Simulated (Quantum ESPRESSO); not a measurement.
## GaAs (F-43m): a volume series of phonon spectra

Wanted: mode Grüneisen parameters of GaAs and a free-energy fit over volumes.

Experimental results on record:
- volume expansion coefficient 16.2 1e-6/K, heat capacity C_P per formula unit 46.8 J/mol/K and bulk modulus 74.8 GPa near room temperature (given in “High-Throughput Prediction of Finite-Temperature Properties using the Quasi-Harmonic Approximation”, 2016, arXiv:1603.06924)

Main program and level: Quantum ESPRESSO 7.5; DFT LDA, scalar-relativistic, plane waves, GBRV ultrasoft pseudopotentials.

### 1. Starting point

It takes space group F-43m (No. 216, cubic). Conventional cell: a = 5.654 Å, b = 5.654 Å, c = 5.654 Å, α = 90.00°, β = 90.00°, γ = 90.00°. Nearest to Ga lie 4 As at 2.45 Å. As has 4 Ga at 2.45 Å nearest. Farther neighbours are not listed.

### 2. Probe on a coarse mesh

Before spending time, one coarse run tells the gap and the pressure of the starting cell.

probe.in

```
&CONTROL
  calculation = 'scf'
  prefix      = 'x'
  outdir      = './tmp'
  pseudo_dir  = './pseudo'
  tprnfor     = .true.
  tstress     = .true.
  verbosity   = 'high'
/
&SYSTEM
  ibrav       = 0
  nat         = 2
  ntyp        = 2
  ecutwfc     = 45.0
  ecutrho     = 270.0
  occupations = 'smearing'
  smearing    = 'gaussian'
  degauss     = 0.01
/
&ELECTRONS
  conv_thr         = 1.0d-07
  mixing_beta      = 0.7
  electron_maxstep = 100
/
ATOMIC_SPECIES
 Ga     69.7230  Ga.upf
 As     74.9216  As.upf
CELL_PARAMETERS angstrom
     0.000000000    2.826850000    2.826850000
     2.826850000    0.000000000    2.826850000
     2.826850000    2.826850000    0.000000000
ATOMIC_POSITIONS crystal
 Ga     0.000000000   0.000000000   0.000000000
 As     0.250000000   0.250000000   0.250000000
K_POINTS automatic
 6 6 6 0 0 0
```

Started as:

```sh
OMP_NUM_THREADS=1 mpirun -n 8 pw.x -nk 8 -in probe.in > probe.out
```

The log of the run:

```text
Program PWSCF v.7.5

     This program is part of the open-source Quantum ESPRESSO suite
     for quantum simulation of materials; please cite
         "P. Giannozzi et al., J. Phys.:Condens. Matter 21 395502 (2009);
         "P. Giannozzi et al., J. Phys.:Condens. Matter 29 465901 (2017);
         "P. Giannozzi et al., J. Chem. Phys. 152 154105 (2020);
     in publications or presentations arising from this work. More details at

     Message from routine setup:
     using ibrav=0 with symmetry is DISCOURAGED, use correct ibrav instead

     G-vector sticks info
     --------------------
     sticks:   dense  smooth     PW     G-vecs:    dense   smooth      PW
     Sum        1069     703    211                22995    12387    2109

     Using Slab Decomposition

     bravais-lattice index     =            0
     lattice parameter (alat)  =       7.5547  a.u.
     unit-cell volume          =     304.8842 (a.u.)^3
     number of atoms/cell      =            2
     number of atomic types    =            2
     number of electrons       =        24.00
     number of Kohn-Sham states=           16
     kinetic-energy cutoff     =      45.0000  Ry
     charge density cutoff     =     270.0000  Ry
     scf convergence threshold =      1.0E-07
     mixing beta               =       0.7000
     number of iterations used =            8  plain     mixing
     Exchange-correlation= SLA  PZ   NOGX NOGC
                           (   1   1   0   0   0   0   0)

     celldm(1)=   7.554690  celldm(2)=   0.000000  celldm(3)=   0.000000
     celldm(4)=   0.000000  celldm(5)=   0.000000  celldm(6)=   0.000000

     crystal axes: (cart. coord. in units of alat)
               a(1) = (   0.000000   0.707107   0.707107 )
               a(2) = (   0.707107   0.000000   0.707107 )
               a(3) = (   0.707107   0.707107   0.000000 )

     reciprocal axes: (cart. coord. in units 2 pi/alat)
               b(1) = ( -0.707107  0.707107  0.707107 )
               b(2) = (  0.707107 -0.707107  0.707107 )
               b(3) = (  0.707107  0.707107 -0.707107 )

     PseudoPot. # 1 for Ga read from file:
     ./pseudo/Ga.upf
     Pseudo is Ultrasoft + core correction, Zval = 19.0
     Using radial grid of  871 points,  6 beta functions with:
                l(1) =   0
                l(2) =   0
                l(3) =   1
                l(4) =   1
                l(5) =   2
                l(6) =   2
     Q(r) pseudized with  8 coefficients,  rinner =    1.250   1.250   1.250
                                                       1.250   1.250

     PseudoPot. # 2 for As read from file:
     ./pseudo/As.upf
     Pseudo is Ultrasoft + core correction, Zval =  5.0
     Using radial grid of  875 points,  6 beta functions with:
                l(1) =   0
                l(2) =   0
                l(3) =   1
                l(4) =   1
                l(5) =   2
                l(6) =   2
     Q(r) pseudized with  8 coefficients,  rinner =    1.300   1.300   1.300
                                                       1.300   1.300

     atomic species   valence    mass     pseudopotential
     Ga               19.00    69.72300     Ga( 1.00)
     As                5.00    74.92160     As( 1.00)

     24 Sym. Ops. (no inversion) found

                                    s                        frac. trans.

      isym =  1     identity

 cryst.   s( 1) = (     1          0          0      )
                  (     0          1          0      )
                  (     0          0          1      )

 cart.    s( 1) = (  1.0000000 -0.0000000  0.0000000 )
                  ( -0.0000000  1.0000000  0.0000000 )
                  ( -0.0000000  0.0000000  1.0000000 )

      isym =  2     180 deg rotation - cart. axis [0,0,1]

 cryst.   s( 2) = (     0          1         -1      )
                  (     1          0         -1      )
                  (     0          0         -1      )

 cart.    s( 2) = ( -1.0000000  0.0000000  0.0000000 )
                  (  0.0000000 -1.0000000  0.0000000 )
                  (  0.0000000 -0.0000000  1.0000000 )

      isym =  3     180 deg rotation - cart. axis [0,1,0]

 cryst.   s( 3) = (     0         -1          1      )
                  (     0         -1          0      )
                  (     1         -1          0      )

 cart.    s( 3) = ( -1.0000000 -0.0000000 -0.0000000 )
                  (  0.0000000  1.0000000 -0.0000000 )
                  (  0.0000000  0.0000000 -1.0000000 )

      isym =  4     180 deg rotation - cart. axis [1,0,0]

 cryst.   s( 4) = (    -1          0          0      )
                  (    -1          0          1      )
                  (    -1          1          0      )

 cart.    s( 4) = (  1.0000000  0.0000000 -0.0000000 )
                  ( -0.0000000 -1.0000000 -0.0000000 )
                  ( -0.0000000 -0.0000000 -1.0000000 )

      isym =  5     120 deg rotation - cart. axis [-1,-1,-1]

 cryst.   s( 5) = (     0          0          1      )
[...]
cart.    s( 5) = (  0.0000000  1.0000000 -0.0000000 )
[...]
isym =  6     120 deg rotation - cart. axis [-1,1,1]

 cryst.   s( 6) = (     1         -1          0      )
[...]
cart.    s( 6) = ( -0.0000000 -1.0000000 -0.0000000 )
[...]
isym =  7     120 deg rotation - cart. axis [1,1,-1]

 cryst.   s( 7) = (    -1          1          0      )
[...]
cart.    s( 7) = ( -0.0000000  1.0000000  0.0000000 )
[...]
isym =  8     120 deg rotation - cart. axis [1,-1,1]

 cryst.   s( 8) = (     0          0         -1      )
[...]
cart.    s( 8) = (  0.0000000 -1.0000000  0.0000000 )
[...]
isym =  9     120 deg rotation - cart. axis [1,1,1]

 cryst.   s( 9) = (     0          1          0      )
[...]
cart.    s( 9) = ( -0.0000000  0.0000000  1.0000000 )
[...]
isym = 10     120 deg rotation - cart. axis [-1,1,-1]

 cryst.   s(10) = (    -1          0          1      )
[...]
cart.    s(10) = (  0.0000000 -0.0000000  1.0000000 )
[...]
isym = 11     120 deg rotation - cart. axis [1,-1,-1]

 cryst.   s(11) = (     1          0         -1      )
[...]
cart.    s(11) = (  0.0000000  0.0000000 -1.0000000 )
[...]
isym = 12     120 deg rotation - cart. axis [-1,-1,1]

 cryst.   s(12) = (     0         -1          0      )
[...]
-86.9817 -86.9813 -86.9813  -7.8888  -7.8601  -7.8601  -7.7864  -7.7864
    -5.4876   4.1948   6.5990   6.5990   8.4639  11.2083  11.2083  11.5535

     occupation numbers
     1.0000   1.0000   1.0000   1.0000   1.0000   1.0000   1.0000   1.0000
     1.0000   1.0000   1.0000   1.0000   0.0000   0.0000   0.0000   0.0000

          k = 0.2357 0.2357-0.2357 (  1540 PWs)   bands (ev):

   -86.9819 -86.9813 -86.9813  -7.9283  -7.8502  -7.8502  -7.7845  -7.7845
    -4.6593   1.5348   6.0512   6.0512   8.0395  11.6266  11.6266  14.0772

     occupation numbers
     1.0000   1.0000   1.0000   1.0000   1.0000   1.0000   1.0000   1.0000
     1.0000   1.0000   1.0000   1.0000   0.0000   0.0000   0.0000   0.0000

          k =-0.3536-0.3536 0.3536 (  1538 PWs)   bands (ev):

   -86.9816 -86.9814 -86.9814  -7.9461  -7.8466  -7.8466  -7.7822  -7.7822
    -4.0414   0.2754   5.8361   5.8361   7.8195  11.5651  11.5651  14.5692

     occupation numbers
     1.0000   1.0000   1.0000   1.0000   1.0000   1.0000   1.0000   1.0000
     1.0000   1.0000   1.0000   1.0000   0.0000   0.0000   0.0000   0.0000

          k = 0.2357 0.0000-0.0000 (  1531 PWs)   bands (ev):

[...]
occupation numbers
[...]
k = 0.3536 0.1179-0.1179 (  1549 PWs)   bands (ev):

[...]
occupation numbers
[...]
k =-0.2357-0.4714 0.4714 (  1555 PWs)   bands (ev):

[...]
occupation numbers
[...]
k =-0.1179-0.3536 0.3536 (  1557 PWs)   bands (ev):

[...]
occupation numbers
[...]
k = 0.0000-0.2357 0.2357 (  1558 PWs)   bands (ev):

[...]
occupation numbers
[...]
k = 0.4714 0.0000-0.0000 (  1580 PWs)   bands (ev):

[...]
occupation numbers
[...]
k =-0.1179-0.5893 0.5893 (  1567 PWs)   bands (ev):

[...]
occupation numbers
[...]
k =-0.0000-0.4714 0.4714 (  1550 PWs)   bands (ev):

[...]
occupation numbers
[...]
k =-0.7071 0.0000 0.0000 (  1588 PWs)   bands (ev):

[...]
occupation numbers
[...]
k =-0.2357-0.4714 0.7071 (  1564 PWs)   bands (ev):

[...]
occupation numbers
[...]
k =-0.1179-0.3536 0.5893 (  1556 PWs)   bands (ev):

   -86.9819 -86.9817 -86.9816  -7.9594  -7.8383  -7.8268  -7.7943  -7.7824
    -3.4906   0.4128   3.2873   4.5045  10.4897  11.2389  13.0966  14.2994

     occupation numbers
     1.0000   1.0000   1.0000   1.0000   1.0000   1.0000   1.0000   1.0000
     1.0000   1.0000   1.0000   1.0000   0.0000   0.0000   0.0000   0.0000

          k =-0.7071 0.2357 0.0000 (  1558 PWs)   bands (ev):

   -86.9819 -86.9818 -86.9815  -7.9684  -7.8302  -7.8205  -7.8014  -7.7788
    -3.2573   0.2211   3.6114   3.7507  10.1504  10.3375  14.0016  14.3003

     occupation numbers
     1.0000   1.0000   1.0000   1.0000   1.0000   1.0000   1.0000   1.0000
     1.0000   1.0000   1.0000   1.0000   0.0000   0.0000   0.0000   0.0000

     the Fermi energy is     7.1529 ev

!    total energy              =    -454.82399055 Ry
     estimated scf accuracy    <       0.00000005 Ry
     smearing contrib. (-TS)   =      -0.00002925 Ry
     internal energy E=F+TS    =    -454.82396131 Ry

     The total energy is F=E-TS. E is the sum of the following terms:
     one-electron contribution =    -407.25049456 Ry
     hartree contribution      =     211.21272467 Ry
     xc contribution           =     -78.87842621 Ry
     ewald contribution        =    -179.90776521 Ry

     convergence has been achieved in  10 iterations

     Forces acting on atoms (cartesian axes, Ry/au):

     atom    1 type  1   force =    -0.00000000   -0.00000000   -0.00000000
     atom    2 type  2   force =     0.00000000    0.00000000    0.00000000
     The non-local contrib.  to forces
     atom    1 type  1   force =    -0.00000000   -0.00000000    0.00000000
     atom    2 type  2   force =     0.00000000    0.00000000   -0.00000000
     The ionic contribution  to forces
     atom    1 type  1   force =     0.00000000    0.00000000    0.00000000
     atom    2 type  2   force =    -0.00000000   -0.00000000   -0.00000000
     The local contribution  to forces
     atom    1 type  1   force =     0.00000000    0.00000000   -0.00000000
     atom    2 type  2   force =    -0.00000000   -0.00000000   -0.00000000
     The core correction contribution to forces
     atom    1 type  1   force =    -0.00000000   -0.00000000   -0.00000000
     atom    2 type  2   force =     0.00000000    0.00000000    0.00000000
     The Hubbard contrib.    to forces
     atom    1 type  1   force =     0.00000000    0.00000000    0.00000000
     atom    2 type  2   force =     0.00000000    0.00000000    0.00000000
     The SCF correction term to forces
     atom    1 type  1   force =     0.00000000   -0.00000000    0.00000000
     atom    2 type  2   force =     0.00000000   -0.00000000   -0.00000000

     Total force =     0.000000     Total SCF correction =     0.000000

     Computing stress (Cartesian axis) and pressure

          total   stress  (Ry/bohr**3)                   (kbar)     P=      -24.09
  -0.00016379   0.00000000   0.00000000          -24.09        0.00        0.00
   0.00000000  -0.00016379  -0.00000000            0.00      -24.09       -0.00
   0.00000000   0.00000000  -0.00016379            0.00        0.00      -24.09

     kinetic stress (kbar)   8799.52      0.00     -0.00
                                0.00   8799.52      0.00
                               -0.00     -0.00   8799.52

     local   stress (kbar)  -8063.44     -0.00     -0.00
                               -0.00  -8063.44     -0.00
                               -0.00     -0.00  -8063.44

     nonloc. stress (kbar)   1476.09      0.00     -0.00
                                0.00   1476.09      0.00
                               -0.00      0.00   1476.09

     hartree stress (kbar)  33969.69      0.00      0.00
                                0.00  33969.69      0.00
                                0.00      0.00  33969.69

     exc-cor stress (kbar)   9916.83      0.00      0.00
                                0.00   9916.83      0.00
                                0.00      0.00   9916.83

     corecor stress (kbar) -17187.93     -0.00      0.00
                               -0.00 -17187.93      0.00
                                0.00      0.00 -17187.93

     ewald   stress (kbar) -28934.86      0.00      0.00
                                0.00 -28934.86      0.00
                                0.00      0.00 -28934.86

     hubbard stress (kbar)      0.00      0.00      0.00
                                0.00      0.00      0.00
                                0.00      0.00      0.00

     DFT-D   stress (kbar)      0.00      0.00      0.00
[...]
XDM     stress (kbar)      0.00      0.00      0.00
[...]
dft-nl  stress (kbar)      0.00      0.00      0.00
                                0.00      0.00      0.00
                                0.00      0.00      0.00

     TS-vdW  stress (kbar)      0.00      0.00      0.00
                                0.00      0.00      0.00
                                0.00      0.00      0.00

     MDB     stress (kbar)      0.00      0.00      0.00
                                0.00      0.00      0.00
                                0.00      0.00      0.00

     3D-RISM stress (kbar)      0.00      0.00      0.00
                                0.00      0.00      0.00
                                0.00      0.00      0.00

     Writing all to output data dir ./tmp/x.save/ :
     XML data file, charge density, pseudopotentials, collected wavefunctions

   JOB DONE.
```

Run time: 2.3 s. Hardware: 8 MPI ranks of Arm Neoverse V2, shared host.

Numbers from this step:

```yaml
volume_per_atom: 22.59 Å³
pressure: -2.409 GPa
gap_on_the_k_mesh: 0.2850 eV
```

The start is under -2.4 GPa at this level and looks like an insulator or semiconductor on this mesh.

(Continued in part 2 of 6.)

[Logs are printed without paths, hosts, clocks, repeated set-up lines and the standing remarks that a program may print on its own settings, such as how far it seeks lower states.]

[Hosts, paths, dates, database ids (printed as entryN), source tags and the programs' standing remarks are cut or masked in the printed files.]

[A step with changed settings may run another functional than the one named; its input shows which.]

[Of the runs on displaced cells, only some may be shown.]
